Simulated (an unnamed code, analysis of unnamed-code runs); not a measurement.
**LaNbO4 (C2/c): Cu_La, q = −2**

How does the lattice of LaNbO4 (C2/c) respond to Cu_La at charge −2, and which states lie at the filling edge? The model is a cell of 96 host atoms with 1 La taken out and 1 Cu put in.

Program: the unnamed code. Level of theory: plane-wave PAW DFT, LDA+U (3 eV); relaxation and single points of a defect supercell at fixed charge in a uniform background. Results are calculated unless marked as measured.

### 1. The structure

The cell holds 96 atoms: 15 La, 16 Nb, 64 O and 1 Cu. Cell: a = 12.368 Å, b = 11.056 Å, c = 13.348 Å, α = 67.8°, β = 51.1°, γ = 87.8°. It derives from LaNbO4 (space group C2/c). Nearest the centre at fractional (0.559, 0.595, 0.309): Cu51 at 0.00 Å, O81 at 2.40 Å, O87 at 2.40 Å, O22 at 2.45 Å, O67 at 2.45 Å, O91 at 2.46 Å, O45 at 2.46 Å, O27 at 2.54 Å. The cell carries charge −2.

Screening for the image-charge correction: ε∞ = principal values (4.81, 4.83, 5.39), ε0 = principal values (15.08, 15.91, 33.39), computed on the host (DFPT, PBEsol, on the LDA cell), and a cell off the functional's own equilibrium shifts the ionic part.

The cell's shortest repeat is 11.1 Å.

### 2. Geometry, LDA+U (3 eV)

Each atom starts 0.05 Å or so off its site in a random direction. Forces are taken at the zone centre alone. The cell holds 2 electrons more than the neutral one, with a uniform background that keeps it neutral on the whole.

Input file qm2.relax_smeared/input.yaml:

```yaml
crystal:
  lattice:
    - [-3.29968593, 11.26675316, 3.89011592]
    - [7.71592221, 0.0, 7.91883773]
    - [7.15764704, 11.26675316, 0.06930294]
  atoms:
    - { symbol: La, position: [0.0592742, 0.3453629, 0.3092742] }
    - { symbol: La, position: [0.0592742, 0.3453629, 0.8092742] }
[... 2 atom lines left out ...]
    - { symbol: La, position: [0.4407258, 0.4046371, 0.1907258] }
    - { symbol: La, position: [0.4407258, 0.4046371, 0.6907258] }
[... 3 atom lines left out ...]
    - { symbol: Nb, position: [0.32593673, 0.21203163, 0.57593673] }
    - { symbol: Nb, position: [0.82593673, 0.46203163, 0.07593673] }
[... 3 atom lines left out ...]
    - { symbol: Nb, position: [0.67406327, 0.28796837, 0.42406327] }
[... 3 atom lines left out ...]
    - { symbol: O, position: [0.75175898, 0.27511336, 0.2177623] }
[... 2 atom lines left out ...]
    - { symbol: O, position: [0.4677623, 0.365126, 0.50175898] }
[... 3 atom lines left out ...]
    - { symbol: O, position: [0.24824102, 0.22488664, 0.7822377] }
    - { symbol: O, position: [0.74824102, 0.47488664, 0.2822377] }
[... 3 atom lines left out ...]
    - { symbol: O, position: [0.5322377, 0.134874, 0.49824102] }
[... 1 atom line left out ...]
    - { symbol: O, position: [0.39087801, 0.22356808, 0.40356348] }
[... 1 atom line left out ...]
    - { symbol: O, position: [0.89087801, 0.47356808, 0.40356348] }
    - { symbol: O, position: [0.89087801, 0.47356808, 0.90356348] }
[... 1 atom line left out ...]
    - { symbol: O, position: [0.15356348, 0.25421118, 0.64087801] }
    - { symbol: O, position: [0.65356348, 0.00421118, 0.14087801] }
[... 4 atom lines left out ...]
    - { symbol: O, position: [0.60912199, 0.27643192, 0.59643652] }
    - { symbol: O, position: [0.34643652, 0.49578882, 0.35912199] }
[... 5 atom lines left out ...]
    - { symbol: Cu, position: [0.5592742, 0.5953629, 0.3092742] }
[... 1 atom line left out ...]
    - { symbol: La, position: [0.4407258, 0.9046371, 0.1907258] }
[... 1 atom line left out ...]
    - { symbol: La, position: [0.9407258, 0.6546371, 0.1907258] }
[... 2 atom lines left out ...]
    - { symbol: Nb, position: [0.32593673, 0.71203163, 0.57593673] }
    - { symbol: Nb, position: [0.82593673, 0.96203163, 0.07593673] }
[... 1 atom line left out ...]
    - { symbol: Nb, position: [0.17406327, 0.53796837, 0.42406327] }
[... 1 atom line left out ...]
    - { symbol: Nb, position: [0.67406327, 0.78796837, 0.42406327] }
    - { symbol: Nb, position: [0.67406327, 0.78796837, 0.92406327] }
    - { symbol: O, position: [0.25175898, 0.52511336, 0.2177623] }
    - { symbol: O, position: [0.25175898, 0.52511336, 0.7177623] }
    - { symbol: O, position: [0.75175898, 0.77511336, 0.2177623] }
[... 1 atom line left out ...]
    - { symbol: O, position: [0.4677623, 0.865126, 0.00175898] }
    - { symbol: O, position: [0.4677623, 0.865126, 0.50175898] }
    - { symbol: O, position: [0.9677623, 0.615126, 0.00175898] }
[... 1 atom line left out ...]
    - { symbol: O, position: [0.24824102, 0.72488664, 0.2822377] }
[... 1 atom line left out ...]
    - { symbol: O, position: [0.74824102, 0.97488664, 0.2822377] }
[... 2 atom lines left out ...]
    - { symbol: O, position: [0.0322377, 0.884874, 0.99824102] }
    - { symbol: O, position: [0.5322377, 0.634874, 0.49824102] }
    - { symbol: O, position: [0.5322377, 0.634874, 0.99824102] }
    - { symbol: O, position: [0.39087801, 0.72356808, 0.40356348] }
[... 2 atom lines left out ...]
    - { symbol: O, position: [0.89087801, 0.97356808, 0.90356348] }
[... 1 atom line left out ...]
    - { symbol: O, position: [0.15356348, 0.75421118, 0.64087801] }
    - { symbol: O, position: [0.65356348, 0.50421118, 0.14087801] }
    - { symbol: O, position: [0.65356348, 0.50421118, 0.64087801] }
[... 1 atom line left out ...]
    - { symbol: O, position: [0.10912199, 0.52643192, 0.59643652] }
    - { symbol: O, position: [0.60912199, 0.77643192, 0.09643652] }
[... 3 atom lines left out ...]
    - { symbol: O, position: [0.84643652, 0.74578882, 0.35912199] }
    - { symbol: O, position: [0.84643652, 0.74578882, 0.85912199] }
  host:
    repeats: [1, 2, 1]
    atoms:
      - { symbol: La, position: [0.0592742, 0.6907258, 0.3092742] }
      - { symbol: La, position: [0.0592742, 0.6907258, 0.8092742] }
      # ... 46 more atoms of the perfect host
total_charge: -2
basis:
  ecutwfc: 420
  xc_grid: 2
hamiltonian:
  xc: lda
  hubbard: { sites: [{ species: Cu, l: d, u_eff: 3.0 }] }
kpoints:
  mp_grid: { grid: [1, 1, 1] }
scf:
  occupations: { method: fermi_dirac, width: 0.01 }
  max_iter: 80
output:
  forces: true
  charged_corrections:
    epsilon: [[5.2, 0.0, -0.27], [0.0, 4.83, 0.0], [-0.27, 0.0, 5.0]]
    static_epsilon: [[26.35, 0.0, -8.57], [0.0, 15.08, 0.0], [-8.57, 0.0, 22.95]]
    defect_position: [0.559274, 0.595363, 0.309274]
relax:
  f_tol: 0.01
  max_steps: 80
  random_displacement: { amplitude: 0.05, seed: 7 }
checkpoint:
  write: "../qm2.relax_smeared.run"
  compress: false
  write_wavefunctions: true
  write_every: 100000
```

On the command line:

```console
> dft run input.yaml --threads 4 --pin off --max-ram 15073MiB --backend cpu --events-out ev --progress --plain --runs-dir out
```

Numbers of over 12 decimals in the logs are rounded to 6 here.

Log:

```text
[... repeated set-up lines and file paths are left out, and long positions are rounded to six places ...]
La: projections on atomic orbitals take those of the free atom [Kr 4d10] 4f0 5s2 5p6 5d1 6s2, of charge +0.00 (hamiltonian.pseudopotentials.projection_atoms); the dataset's partial waves leave at most 1.9e-5 of an orbital's norm unspanned inside its sphere
Nb: projections on atomic orbitals take those of the free atom [Ar 3d10] 4s2 4p6 4d4 5s1, of charge +0.00 (hamiltonian.pseudopotentials.projection_atoms); the dataset's partial waves leave at most 4.9e-6 of an orbital's norm unspanned inside its sphere
O: projections on atomic orbitals take those of the free atom [He] 2s2 2p4, of charge +0.00 (hamiltonian.pseudopotentials.projection_atoms); the dataset's partial waves leave at most 1.9e-8 of an orbital's norm unspanned inside its sphere
Cu: projections on atomic orbitals take those of the free atom [Ne] 3s2 3p6 3d10 4s1, of charge +0.00 (hamiltonian.pseudopotentials.projection_atoms); the dataset's partial waves leave at most 2.0e-6 of an orbital's norm unspanned inside its sphere
Engine: dft, aarch64-unknown-linux-gnu
Pseudopotentials: kind: paw
Pseudopotential: La, paw, valence charge 11, recommended cutoff 420 eV (normal), La.paw
Pseudopotential: Nb, paw, valence charge 13, recommended cutoff 420 eV (normal), Nb.paw
Pseudopotential: O, paw, valence charge 6, recommended cutoff 420 eV (normal), O.paw
Pseudopotential: Cu, paw, valence charge 19, recommended cutoff 420 eV (normal), Cu.paw
Functional definition: SPW92
  exchange = slater_x
  correlation = pw_c
Crystal: 96 atoms, lattice volume = 1265.155 Å³
Basis set: ecut = 420 eV, 24725 PW (Γ), exchange–correlation on 180×150×180 points (8 copies of the dense FFT grid, shifted against one another)
Bands: 485, of which v1, the nominal top of the filled ones, is band 389 counted from 1 (388 counted from 0)
Symmetry: 1 space group operations
k-points: 1
Non-local potential: La, projectors of the file, l = 0: 3, l = 1: 2, l = 2: 2, l = 3: 3
Non-local potential: Nb, projectors of the file, l = 0: 3, l = 1: 2, l = 2: 2, l = 3: 1
Non-local potential: O, projectors of the file, l = 0: 2, l = 1: 2, l = 2: 1
Non-local potential: Cu, projectors of the file, l = 0: 3, l = 1: 2, l = 2: 3, l = 3: 1
PAW form: soft (Blöchl's): semilocal exchange-correlation on the pseudo side does not see the compensation charge
PAW frozen core: La, regenerated for the run's functional, and the local potential with it (the file was generated under x = pbe(κ = 0.804, μ = 0.219515), c = pbe(β = 0.066725))
PAW frozen core: Nb, regenerated for the run's functional, and the local potential with it (the file was generated under x = pbe(κ = 0.804, μ = 0.219515), c = pbe(β = 0.066725))
PAW frozen core: O, regenerated for the run's functional, and the local potential with it (the file was generated under x = pbe(κ = 0.804, μ = 0.219515), c = pbe(β = 0.066725))
PAW frozen core: Cu, regenerated for the run's functional, and the local potential with it (the file was generated under x = pbe(κ = 0.804, μ = 0.219515), c = pbe(β = 0.066725))
PAW one-centre angular grid: La, 590 points (default); XC on 64 Gauss nodes
PAW one-centre angular grid: Nb, 590 points (default); XC on 64 Gauss nodes
PAW one-centre angular grid: O, 110 points (default); XC on 64 Gauss nodes
PAW one-centre angular grid: Cu, 590 points (default); XC on 64 Gauss nodes
Initial density: superposition of atomic densities (chi_scale 0.1, normalization cell, long waves of neutral atoms scaled as one to the charged cell's electrons under a Hubbard term (reshape's long-wave potential 0.19 eV rms, cloud 2.73 Å wide))
Initial wavefunctions: pseudopotential atomic-orbital guess
Functional: x = slater, c = lda
SCF iter   1: F=—  HF=-204466.562940 eV  |F-HF|=—  |Δ(HF+E_count)|=         —  Δρ=7.46e-2  dr2=1.55e2  ethr=3.10e-3  ⟨swp⟩=5.0  Hψ=1608  notcnv=0
preconditioner: auto → Resta (q_TF=auto, 2.516 Å⁻¹)  ε∞=8.1  [insulator: Δε(μ)=1.517 eV  Ē_g=9.677 eV  σ=0.010 eV  W_gap=1.00  n_scr=344 (ndim 8)  ℏωp=25.8 eV  f_vac=0.000  D(μ)=0.00/eV (n_scr^D=0)  ε∞_Penn≈8.1]
SCF iter   2: F=—  HF=-204434.597861 eV  |F-HF|=—  |Δ(HF+E_count)|=    3.20e1  Δρ=3.67e-2  dr2=2.26e1  ethr=3.10e-3  ⟨swp⟩=5.0  Hψ=999  notcnv=0  defer=83
SCF iter   3: F=—  HF=-204430.040192 eV  |F-HF|=—  |Δ(HF+E_count)|=    4.56e0  Δρ=1.86e-2  dr2=3.95e0  ethr=2.91e-3  ⟨swp⟩=4.0  Hψ=962  notcnv=0  defer=91
SCF iter   4: F=—  HF=-204429.514145 eV  |F-HF|=—  |Δ(HF+E_count)|=   5.26e-1  Δρ=2.43e-2  dr2=5.90e0  ethr=5.08e-4  ⟨swp⟩=4.0  Hψ=972  notcnv=0  defer=91
SCF iter   5: F=—  HF=-204428.777511 eV  |F-HF|=—  |Δ(HF+E_count)|=   7.37e-1  Δρ=4.02e-3  dr2=3.12e-1  ethr=5.08e-4  ⟨swp⟩=12.0  Hψ=1014  notcnv=0  defer=84
SCF iter   6: F=—  HF=-204428.736901 eV  |F-HF|=—  |Δ(HF+E_count)|=   4.06e-2  Δρ=2.69e-3  dr2=1.21e-1  ethr=4.00e-5  ⟨swp⟩=3.0  Hψ=951  notcnv=0  defer=91
SCF iter   7: F=—  HF=-204428.732917 eV  |F-HF|=—  |Δ(HF+E_count)|=   3.98e-3  Δρ=2.13e-3  dr2=6.33e-2  ethr=1.56e-5  ⟨swp⟩=3.0  Hψ=646  notcnv=0  defer=91
SCF iter   8: F=—  HF=-204428.723312 eV  |F-HF|=—  |Δ(HF+E_count)|=   9.61e-3  Δρ=4.46e-4  dr2=3.81e-3  ethr=8.14e-6  ⟨swp⟩=3.0  Hψ=645  notcnv=0  defer=91
SCF iter   9: F=—  HF=-204428.723219 eV  |F-HF|=—  |Δ(HF+E_count)|=   9.27e-5  Δρ=2.57e-4  dr2=1.02e-3  ethr=4.90e-7  ⟨swp⟩=3.0  Hψ=951  notcnv=0  defer=91
SCF iter  10: F=—  HF=-204428.725168 eV  |F-HF|=—  |Δ(HF+E_count)|=   1.95e-3  Δρ=1.60e-4  dr2=2.61e-4  ethr=1.32e-7  ⟨swp⟩=3.0  Hψ=644  notcnv=0  defer=91
SCF iter  11: F=—  HF=-204428.725153 eV  |F-HF|=—  |Δ(HF+E_count)|=   1.52e-5  Δρ=9.10e-5  dr2=9.31e-5  ethr=3.36e-8  ⟨swp⟩=2.0  Hψ=642  notcnv=0  defer=91
SCF iter  12: F=—  HF=-204428.725139 eV  |F-HF|=—  |Δ(HF+E_count)|=   1.45e-5  Δρ=3.48e-5  dr2=1.80e-5  ethr=1.20e-8  ⟨swp⟩=2.0  Hψ=642  notcnv=0  defer=91
SCF iter  13: F=—  HF=-204428.725137 eV  |F-HF|=—  |Δ(HF+E_count)|=   1.80e-6  Δρ=2.46e-5  dr2=4.53e-6  ethr=2.31e-9  ⟨swp⟩=3.0  Hψ=1172  notcnv=0  defer=91
SCF iter  14: F=-204428.725136 eV  HF=-204428.725136 eV  |F-HF|=1.09e-7  |Δ(HF+E_count)|=   6.85e-7  Δρ=4.71e-6  dr2=4.56e-7  ethr=3.21e-10  ⟨swp⟩=5.0  Hψ=1661  notcnv=0
SCF 1 converged in 14 iterations: F = -204428.725136 eV  dr2 = 4.56e-7
  greatest PAW one-centre occupation: 1.001 electrons in one spin orbital (limit 2), on the Cu atom at site 50 (counted from 0), in its partial waves of l = 1
relax step   1: F+E_penalty+E_count = -204428.72513592 eV  Δ(F+E_penalty+E_count) = +0.000e0 eV  max|allowed force component| = 2.961e0 eV/Å  Δτ_max = 0.0000 Å  (14 SCF iters, dr2 threshold 2.50e-6 eV, accepted)
[... the SCF cycles and remarks between the steps are left out from here to the last step ...]
relax step   2: F+E_penalty+E_count = -204430.71505276 eV  Δ(F+E_penalty+E_count) = -1.990e0 eV  max|allowed force component| = 1.137e0 eV/Å  Δτ_max = 0.1948 Å  (8 SCF iters, dr2 threshold 1.00e-4 eV, accepted)
relax step   3: F+E_penalty+E_count = -204431.32962862 eV  Δ(F+E_penalty+E_count) = -6.146e-1 eV  max|allowed force component| = 5.138e-1 eV/Å  Δτ_max = 0.1477 Å  (7 SCF iters, dr2 threshold 8.09e-5 eV, accepted)
relax step   4: F+E_penalty+E_count = -204431.55640255 eV  Δ(F+E_penalty+E_count) = -2.268e-1 eV  max|allowed force component| = 2.809e-1 eV/Å  Δτ_max = 0.1945 Å  (7 SCF iters, dr2 threshold 3.89e-5 eV, accepted)
relax step   5: F+E_penalty+E_count = -204431.62852944 eV  Δ(F+E_penalty+E_count) = -7.213e-2 eV  max|allowed force component| = 2.339e-1 eV/Å  Δτ_max = 0.1719 Å  (7 SCF iters, dr2 threshold 1.61e-5 eV, accepted)
relax step   6: F+E_penalty+E_count = -204431.70120328 eV  Δ(F+E_penalty+E_count) = -7.267e-2 eV  max|allowed force component| = 2.590e-1 eV/Å  Δτ_max = 0.2000 Å  (7 SCF iters, dr2 threshold 1.64e-5 eV, accepted)
relax step   7: F+E_penalty+E_count = -204431.73244146 eV  Δ(F+E_penalty+E_count) = -3.124e-2 eV  max|allowed force component| = 2.528e-1 eV/Å  Δτ_max = 0.1952 Å  (6 SCF iters, dr2 threshold 4.65e-5 eV, accepted)
relax step   8: F+E_penalty+E_count = -204431.73858709 eV  Δ(F+E_penalty+E_count) = -6.146e-3 eV  max|allowed force component| = 2.464e-1 eV/Å  Δτ_max = 0.0604 Å  (6 SCF iters, dr2 threshold 6.09e-5 eV, accepted)
relax step   9: F+E_penalty+E_count = -204431.74880938 eV  Δ(F+E_penalty+E_count) = -1.022e-2 eV  max|allowed force component| = 7.055e-2 eV/Å  Δτ_max = 0.0197 Å  (5 SCF iters, dr2 threshold 5.77e-5 eV, accepted)
relax step  10: F+E_penalty+E_count = -204431.75066840 eV  Δ(F+E_penalty+E_count) = -1.859e-3 eV  max|allowed force component| = 1.562e-2 eV/Å  Δτ_max = 0.0063 Å  (7 SCF iters, dr2 threshold 4.08e-7 eV, accepted)
SCF iter   1: F=—  HF=-204431.748766 eV  |F-HF|=—  |Δ(HF+E_count)|=         —  Δρ=1.11e-4  dr2=9.63e-5  ethr=1.48e-7  ⟨swp⟩=4.0  Hψ=1120  notcnv=0  defer=92
SCF iter   2: F=—  HF=-204431.750765 eV  |F-HF|=—  |Δ(HF+E_count)|=   2.00e-3  Δρ=5.71e-5  dr2=2.38e-5  ethr=1.24e-8  ⟨swp⟩=2.0  Hψ=702  notcnv=0  defer=92
SCF iter   3: F=—  HF=-204431.750761 eV  |F-HF|=—  |Δ(HF+E_count)|=   4.04e-6  Δρ=3.37e-5  dr2=1.14e-5  ethr=3.06e-9  ⟨swp⟩=2.0  Hψ=782  notcnv=0  defer=92
SCF iter   4: F=—  HF=-204431.750759 eV  |F-HF|=—  |Δ(HF+E_count)|=   2.00e-6  Δρ=1.72e-5  dr2=2.57e-6  ethr=1.47e-9  ⟨swp⟩=3.0  Hψ=786  notcnv=0  defer=92
SCF iter   5: F=—  HF=-204431.750759 eV  |F-HF|=—  |Δ(HF+E_count)|=   5.35e-7  Δρ=3.95e-6  dr2=2.10e-7  ethr=3.31e-10  ⟨swp⟩=3.0  Hψ=786  notcnv=0  defer=92
SCF iter   6: F=-204431.750759 eV  HF=-204431.750759 eV  |F-HF|=9.78e-9  |Δ(HF+E_count)|=   4.00e-8  Δρ=1.51e-6  dr2=2.81e-8  ethr=1.29e-11  ⟨swp⟩=4.0  Hψ=1656  notcnv=0
SCF 11 converged in 6 iterations: F = -204431.750759 eV  dr2 = 2.81e-8
relax step  11: F+E_penalty+E_count = -204431.75075856 eV  Δ(F+E_penalty+E_count) = -9.016e-5 eV  max|allowed force component| = 6.699e-3 eV/Å  Δτ_max = 0.0024 Å  (6 SCF iters, accepted)
NSCF: frozen V_eff on 1 k-points
the band table was solved once a step of the walk had ended and its energy, with any forces and stress, was formed, with the checks that follow a solve (1549 applications of the Hamiltonian). They found nothing against the state; [...]
SCF converged after 6 iterations
Free energy (F): -204431.750759 eV
Harris-Foulkes:  -204431.750759 eV  (|F-HF|=9.78e-9)
Internal energy: -204431.750759 eV  (E = F + TS)
E sigma→0 (E₀):  -204431.750759 eV
Fermi energy:    11.820745 eV
--- Per-component energies (eV) ---
  E_band       = -3039.257680
  E_kinetic    = 20748.822532
  E_local      = -48645.766624  (includes V_loc(G=0)·N_el)
  E_nonlocal   = 7039.475209
  E_hartree    = 17602.918633
  E_xc         = -9642.848717
  E_vxc        = -11756.382232  (∫ρ·V_xc dr)
  E_hubbard    = 0.269285  (on-site DFT+U / exact-exchange correction)
  E_vhub       = -14.185160  (the Hubbard potential's part of the band-sum identity)
  E_paw        = -137123.161410  (= ΣΔE_a)
  E_vpaw       = -5617.215944  (= ΣTr[D̂ρ^β])
  E_aug_tail   = 0.160945  (compensation charges beyond the density's cutoff)
  E_ewald      = -54429.925101
  E_core_change = 18.304490  (= ΣΔE_core)
  E_smearing   = -0.000000  (= −TS)
  E_closure    = -0.000000  (closes the sum)
  E_deformation_potential = -38.780302  (in the stress; not in F)
  Σ components = -204431.750759   (vs F -204431.750759, Δ=0.00e0)
--- Forces (eV/Å), atoms counted from 1 ---
  atom   1  La     0.00347144     0.00023251     0.00099327
  atom   2  La     0.00177177     0.00140724     0.00198311
  [... 8 atoms left out ...]
  atom  11  Nb    -0.00147484     0.00520271     0.00073020
  [... 10 atoms left out ...]
  atom  22  O     -0.00062754    -0.00081476    -0.00150976
  [... 4 atoms left out ...]
  atom  27  O      0.00029999    -0.00229908     0.00235564
  [... 17 atoms left out ...]
  atom  45  O      0.00023505     0.00175714    -0.00256603
  [... 5 atoms left out ...]
  atom  51  Cu    -0.00016485    -0.00097061     0.00145704
  [... 15 atoms left out ...]
  atom  67  O     -0.00062256    -0.00177959     0.00072325
  [... 11 atoms left out ...]
  atom  79  O      0.00128857    -0.00104572     0.00041128
  [... 1 atom left out ...]
  atom  81  O      0.00134290    -0.00029238     0.00079408
  [... 5 atoms left out ...]
  atom  87  O      0.00162968    -0.00268143    -0.00198283
  [... 3 atoms left out ...]
  atom  91  O      0.00162935     0.00221425    -0.00116981
  [... 5 atoms left out ...]
  max |Σ_I F_I| component: 6.00e-5 eV/Å
--- Charged-cell corrections in eV (Makov–Payne, q = -2.000 e, ε = [[26.350, 0.000, -8.570], [0.000, 15.080, 0.000], [-8.570, 0.000, 22.950]]) ---
  F (periodic)     = -204431.750759  (uncorrected; the corrections below are reported, never added to it)
  E_corr1          = +0.366093  (monopole, q²α_M/2ε̄L, of the cell on which ε is isotropic)
  F Makov-Payne    = -204431.384666  (F + E_corr1; no measured alignment; for a localised charge, not one spread in a band: unchecked)
  no potential alignment in this run, which stands beside a crystal: run the host's input off dft write-host-input, and read the two finished runs by dft place-levels (neither reads a slab, a wire or a sheet, whose cell leaves a vacuum)
--- Band table (eV) ---
  k-point 0: bands = ["-97.8353", "-55.7792", "-55.6839", "-55.6740", [... 477 left out ...] "14.7408", "14.7434", "14.7501", "14.7509"]
Occupation matrices written to <dir>
--- Relaxed structure (11 steps of the walk, 11 accepted, 0 SCFs on fresh bases) ---
  F+E_penalty+E_count = -204431.75075856 eV   max|allowed force component| = 6.699e-3 eV/Å
  atoms:
    - { symbol: La, position: [0.057874, 0.345299, 0.309374] }
    - { symbol: La, position: [0.056598, 0.346251, 0.813686] }
    [... 8 atoms left out ...]
    - { symbol: Nb, position: [0.815893, 0.466161, 0.085527] }
    [... 10 atoms left out ...]
    - { symbol: O, position: [0.472876, 0.356488, 0.502972] }
    [... 4 atoms left out ...]
    - { symbol: O, position: [0.760743, 0.465491, 0.278666] }
    [... 17 atoms left out ...]
    - { symbol: O, position: [0.337425, 0.488181, 0.366779] }
    [... 5 atoms left out ...]
    - { symbol: Cu, position: [0.524252, 0.612824, 0.274844] }
    [... 15 atoms left out ...]
    - { symbol: O, position: [0.752071, 0.780745, 0.223468] }
    [... 11 atoms left out ...]
    - { symbol: O, position: [0.527898, 0.639853, 0.511378] }
    [... 1 atom left out ...]
    - { symbol: O, position: [0.399193, 0.714896, 0.397900] }
    [... 5 atoms left out ...]
    - { symbol: O, position: [0.647441, 0.511669, 0.149897] }
    [... 3 atoms left out ...]
    - { symbol: O, position: [0.615681, 0.784760, 0.088000] }
    [... 5 atoms left out ...]
```

Wall time 3.8 min (4 threads of Arm Neoverse V1, shared host); peak memory 2.2 GiB; 14 min of CPU time.

(Part 1 of 2 ends here.)

[Logs are printed without paths, hosts, clocks, repeated set-up lines and the standing remarks that a program may print on its own settings, such as how far it seeks lower states.]

[Hosts, paths, dates, database ids (printed as entryN), source tags and the programs' standing remarks are cut or masked in the printed files.]

[A defect's name tells the site on which it was built; relaxed atoms can leave that site.]

[For some hosts the program warned that the k-mesh of the response run may be too coarse for force constants and the static dielectric constant; such warnings are not shown here.]
